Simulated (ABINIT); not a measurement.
# Excitons of CuI (Marshite) on ever denser meshes, part 4 of 4

Aim: the absorption spectrum of CuI (Marshite) with electron-hole interaction, and what each part of the kernel does.

ABINIT 10.8.3; PBE and many-body steps on it, plane waves. Known limits of the many-body steps: not at the basis limit; d shell near the gap, gap tends to lie low; no spin-orbit coupling; bindings not settled in the k mesh.

So far. Step 15 (k mesh (12×12×12)): The lowest state lies at 1.458 eV, 0.141 eV under the direct gap. Step 16 (Triplet (no exchange term)): The lowest triplet lies at 1.317 eV; without spin-orbit coupling triplets are dark, so no spectrum is read.

The database entry behind the starting cell differs from later determinations by our own check (about 0.15 % long (mineral sample)), so it need not match the best structure at ambient conditions.

In doubt: a PseudoDojo file used here is known to give poor structures and forces, which bears on pressures, cells, forces and phonons.

## 17. First band above the last

Level of this step: Bethe-Salpeter equation on PBE with a scissors shift, plane waves, norm-conserving pseudopotentials (ABINIT).

Contents of run.abi:

```
acell 3*1.0 Angstrom
rprim 
  0.000000000000 3.031500000000 3.031500000000
  3.031500000000 -0.000000000000 3.031500000000
  3.031500000000 3.031500000000 0.000000000000
ntypat 2
znucl 29 53
natom 2
typat 1 2
xred 
  0.250000000000 0.250000000000 0.250000000000
  0.000000000000 0.000000000000 0.000000000000
pp_dirpath "pseudos"
pseudos "Cu.upf, I.upf"
ecut 42
ngkpt 4 4 4
nshiftk 1
shiftk 0 0 0
kptopt 1
chksymbreak 0
istwfk *1
occopt 1
irdwfk 1
optdriver 99
bs_calctype 1
mbpt_sciss 0.505 eV
bs_loband 16
nband 15
bs_exchange_term 1
bs_coulomb_term 11
bs_coupling 0
bs_algorithm 1
bs_freq_mesh 0 5 0.05 eV
zcut 0.15 eV
ecuteps 3
ecutwfn 21
inclvkb 2
irdscr 1
indata_prefix "in"
outdata_prefix "out"
tmpdata_prefix "tmp"
```

Launch:

```console
OMP_NUM_THREADS=1 mpirun -n 8 abinit run.abi > log
```

Numbers of over 12 decimals in the logs are rounded to 6 here.

The program printed:

```text
.Version 10.8.3 of ABINIT. v10.8.2 released Aug 2026.

 Symmetries : space group F-4 3 m (#216); Bravais cF (face-center cubic)
================================================================================
 Values of the parameters that define the memory need of the present run
     intxc =       0    ionmov =       0      iscf =       7    lmnmax =       6
     lnmax =       6     mgfft =      36  mpssoang =       3    mqgrid =    3001
     natom =       2  nloc_mem =       1    nspden =       1   nspinor =       1
    nsppol =       1      nsym =      24    n1xccc =    2501    ntypat =       2
    occopt =       1   xclevel =       2
-    mband =          15        mffmem =           1         mkmem =           1
       mpw =        1759          nfft =       46656          nkpt =           8
================================================================================
  Rough estimation (10% accuracy) of disk space for files :
================================================================================

--------------------------------------------------------------------------------
------------- Echo of variables that govern the present computation ------------
--------------------------------------------------------------------------------
 -outvars: echo values of preprocessed input variables --------
            acell      1.8897261259E+00  1.8897261259E+00  1.8897261259E+00 Bohr

     bs_algorithm           1
     bs_freq_mesh      0.00000000E+00  1.83746611E-01  1.83746611E-03 Hartree
        bs_loband          16
      chksymbreak           0
             ecut      2.10000000E+01 Hartree
          ecuteps      3.00000000E+00 Hartree
          ecutwfn      2.10000000E+01 Hartree
-          fftalg         312
           irdscr           1
[...]
Together with 24 symmetry operations and time-reversal symmetry
 yields    64 points in the full Brillouin Zone.

 vcoul_init : cutoff-mode = AUXILIARY_FUNCTION
 q-points for optical limit:   1
     1)      0.000010    0.000020    0.000030
 setmesh: FFT mesh size selected  =    24x   24x   24
          total number of points  =        13824

 ==== Fundamental parameters for the solution of the Bethe-Salpeter equation: ====
 Algorithm: Direct diagonalization.
 Dimension of the v, W matrices,  npweps  = 89
 Cutoff for the wavefunctions,    npwwfn  = 1759
 Number of k-points in the IBZ,   nkibz   = 8
 Highest empty band included,     nband   = 15
 === Spin UP ===
 Number of resonant transitions          0
 Lowest occupied state                   16
 Highest occupied state                  13
 Lowest unoccupied state                 14
 Highest unoccupied state                15
 Minimum frequency [eV]           Emin    =   0.00
 Maximum frequency [eV]           Emax    =   5.00
 Frequency step [eV]              dE      =   0.05
 Lorentzian broadening [eV]       eta     =   0.15
 RPA L0 with KS energies and KS wavefunctions
 Scissors operator energy [eV] =          0.51
 Local fields effects (v term) included
 Excitonic effects (W term) included
 Full W_GG' included
 W is read from an external SCR file
 Resonant-only calculation (Hermitian case)

 Calculating epsilon_Macro(q-->0,w), along the following directions:
 q = (  1.052800  0.000000  0.000000) [r.l.u.]
 q = (  0.000000  1.052800  0.000000) [r.l.u.]
 q = (  0.000000  0.000000  1.052800) [r.l.u.]
 q = (  0.000000  0.911752  0.911752) [r.l.u.]
 q = (  0.911752  0.000000  0.911752) [r.l.u.]
 q = (  0.911752  0.911752  0.000000) [r.l.u.]
 Number of electrons calculated from density =   25.9001; Expected =   26.0000
 average of density, n =  0.068881
 r_s =    1.5133
 omega_plasma =   25.3167 [eV]

. Writing resonant excitonic Hamiltonian on file out_BSR; file size=   0.00 [Gb].

--- !ERROR
message: |
    Wrong number of transitions: my_hsize= 0

--- !ERROR
message: |
    Wrong number of transitions: my_hsize= 0

--- from the log ---
Wrong number of transitions: my_hsize= 0
```

The job ended after 1.9 s (8 MPI ranks of Arm Neoverse V2, shared host; peak memory 0.09 GiB).

The run stopped with an error after 1.9 s.

The program's words: Wrong number of transitions: my_hsize= 0

The fault put into this input: a window without a filled band.

## 18. The runs together

Times are wall times on 8 MPI ranks of Arm Neoverse V2, shared host, good to a factor of about two.

```
                       run      mesh  transitions  broadening (eV)  direct gap (eV)  lowest state (eV)  binding (eV)  mesh cell's term (eV)  tallest peak (eV)  height     time
                  excitons     4×4×4          640              0.1            1.598              1.329         0.269                  0.262               1.35    21.5      8 s
           model screening     4×4×4          192              0.1            1.598              1.197         0.401                  0.406               1.20    20.9    2.9 s
            k mesh (6×6×6)     6×6×6          648              0.1            1.598              1.322         0.276                  0.271               2.40    8.28    8.8 s
            k mesh (8×8×8)     8×8×8         1536              0.1            1.598              1.389         0.209                  0.203               2.85    6.62     45 s
         k mesh (10×10×10)  10×10×10         3000              0.1            1.598              1.430         0.168                  0.162               3.00    5.97  3.4 min
         k mesh (12×12×12)  12×12×12         5184              0.1            1.598              1.458         0.141                  0.135               4.50    6.01   13 min
triplet (no exchange term)     4×4×4          640              0.1            1.598              1.317         0.281                  0.262                  -       -    7.8 s
```

## 19. What came out

```
excitons                   : lowest state 1.329 eV (not settled in the k mesh)
model screening            : lowest state 1.197 eV (not settled in the k mesh)
k mesh (6×6×6)             : lowest state 1.322 eV (not settled in the k mesh)
k mesh (8×8×8)             : lowest state 1.389 eV (not settled in the k mesh)
k mesh (10×10×10)          : lowest state 1.430 eV (not settled in the k mesh)
k mesh (12×12×12)          : lowest state 1.458 eV (not settled in the k mesh)
triplet (no exchange term) : lowest state 1.317 eV (not settled in the k mesh)
```

In words: On the 4×4×4 mesh the lowest exciton lies at 1.329 eV, 0.269 eV below the direct gap; one cell of the mesh carries a screened Coulomb term of 0.26 eV, so this binding is not shown settled. Between the two densest meshes the binding falls by 1.01 of the fall in the mesh cell's term (the screened Coulomb energy of a charge repeated on the supercell that the mesh stands for). The binding is still 1.0 times that term, so the mesh does not resolve the exciton and no limit can be drawn. Model screening, against «excitons (4×4×4)»: the lowest state moves by −0.132 eV (keys changed: bs_loband, nband, bs_coulomb_term, irdscr, mdf_epsinf and irdden). k mesh (6×6×6), against «model screening (4×4×4)»: the lowest state moves by +0.125 eV (keys changed: ngkpt). k mesh (8×8×8), against «k mesh (6×6×6)»: the lowest state moves by +0.067 eV (keys changed: ngkpt). k mesh (10×10×10), against «k mesh (8×8×8)»: the lowest state moves by +0.041 eV (keys changed: ngkpt). k mesh (12×12×12), against «k mesh (10×10×10)»: the lowest state moves by +0.027 eV (keys changed: ngkpt). Triplet (no exchange term), against «excitons (4×4×4)»: the lowest state moves by −0.013 eV (keys changed: bs_exchange_term). Triplets are dark. Lines within a few meV of each other can be one level split by numerical noise, or distinct levels. Screening is static and electronic alone, and only transitions inside the band window count. A d shell, filled or nearly so, lies near the gap. One-shot GW converges very slowly in bands there, not always from below, and on a semilocal start the gap tends to come out low; starts rich in exact exchange can overshoot instead. The many-body steps are scalar-relativistic: spin-orbit coupling is not in them.

[Paths, hosts, dates, memory and timing lines, banners, echoed tables and standing remarks are left out of the program output.]

[Logs are printed without paths, hosts, clocks, repeated set-up lines and the standing remarks that a program may print on its own settings, such as how far it seeks lower states.]

[Runs of the session that timed out or met a known fault of the program may be left out.]

[Hosts, paths, dates, database ids (printed as entryN), source tags and the programs' standing remarks are cut or masked in the printed files.]

[G0W0 gaps are taken among the corrected bands and points alone; a level outside them can change the order at an edge.]

[Where the unnamed code stands beside ABINIT at settings called matched, ABINIT's density can come from a denser mesh and the files from another edition; pairs whose starting gaps differed by over 0.03 eV were left out, so agreement reads better than it is.]
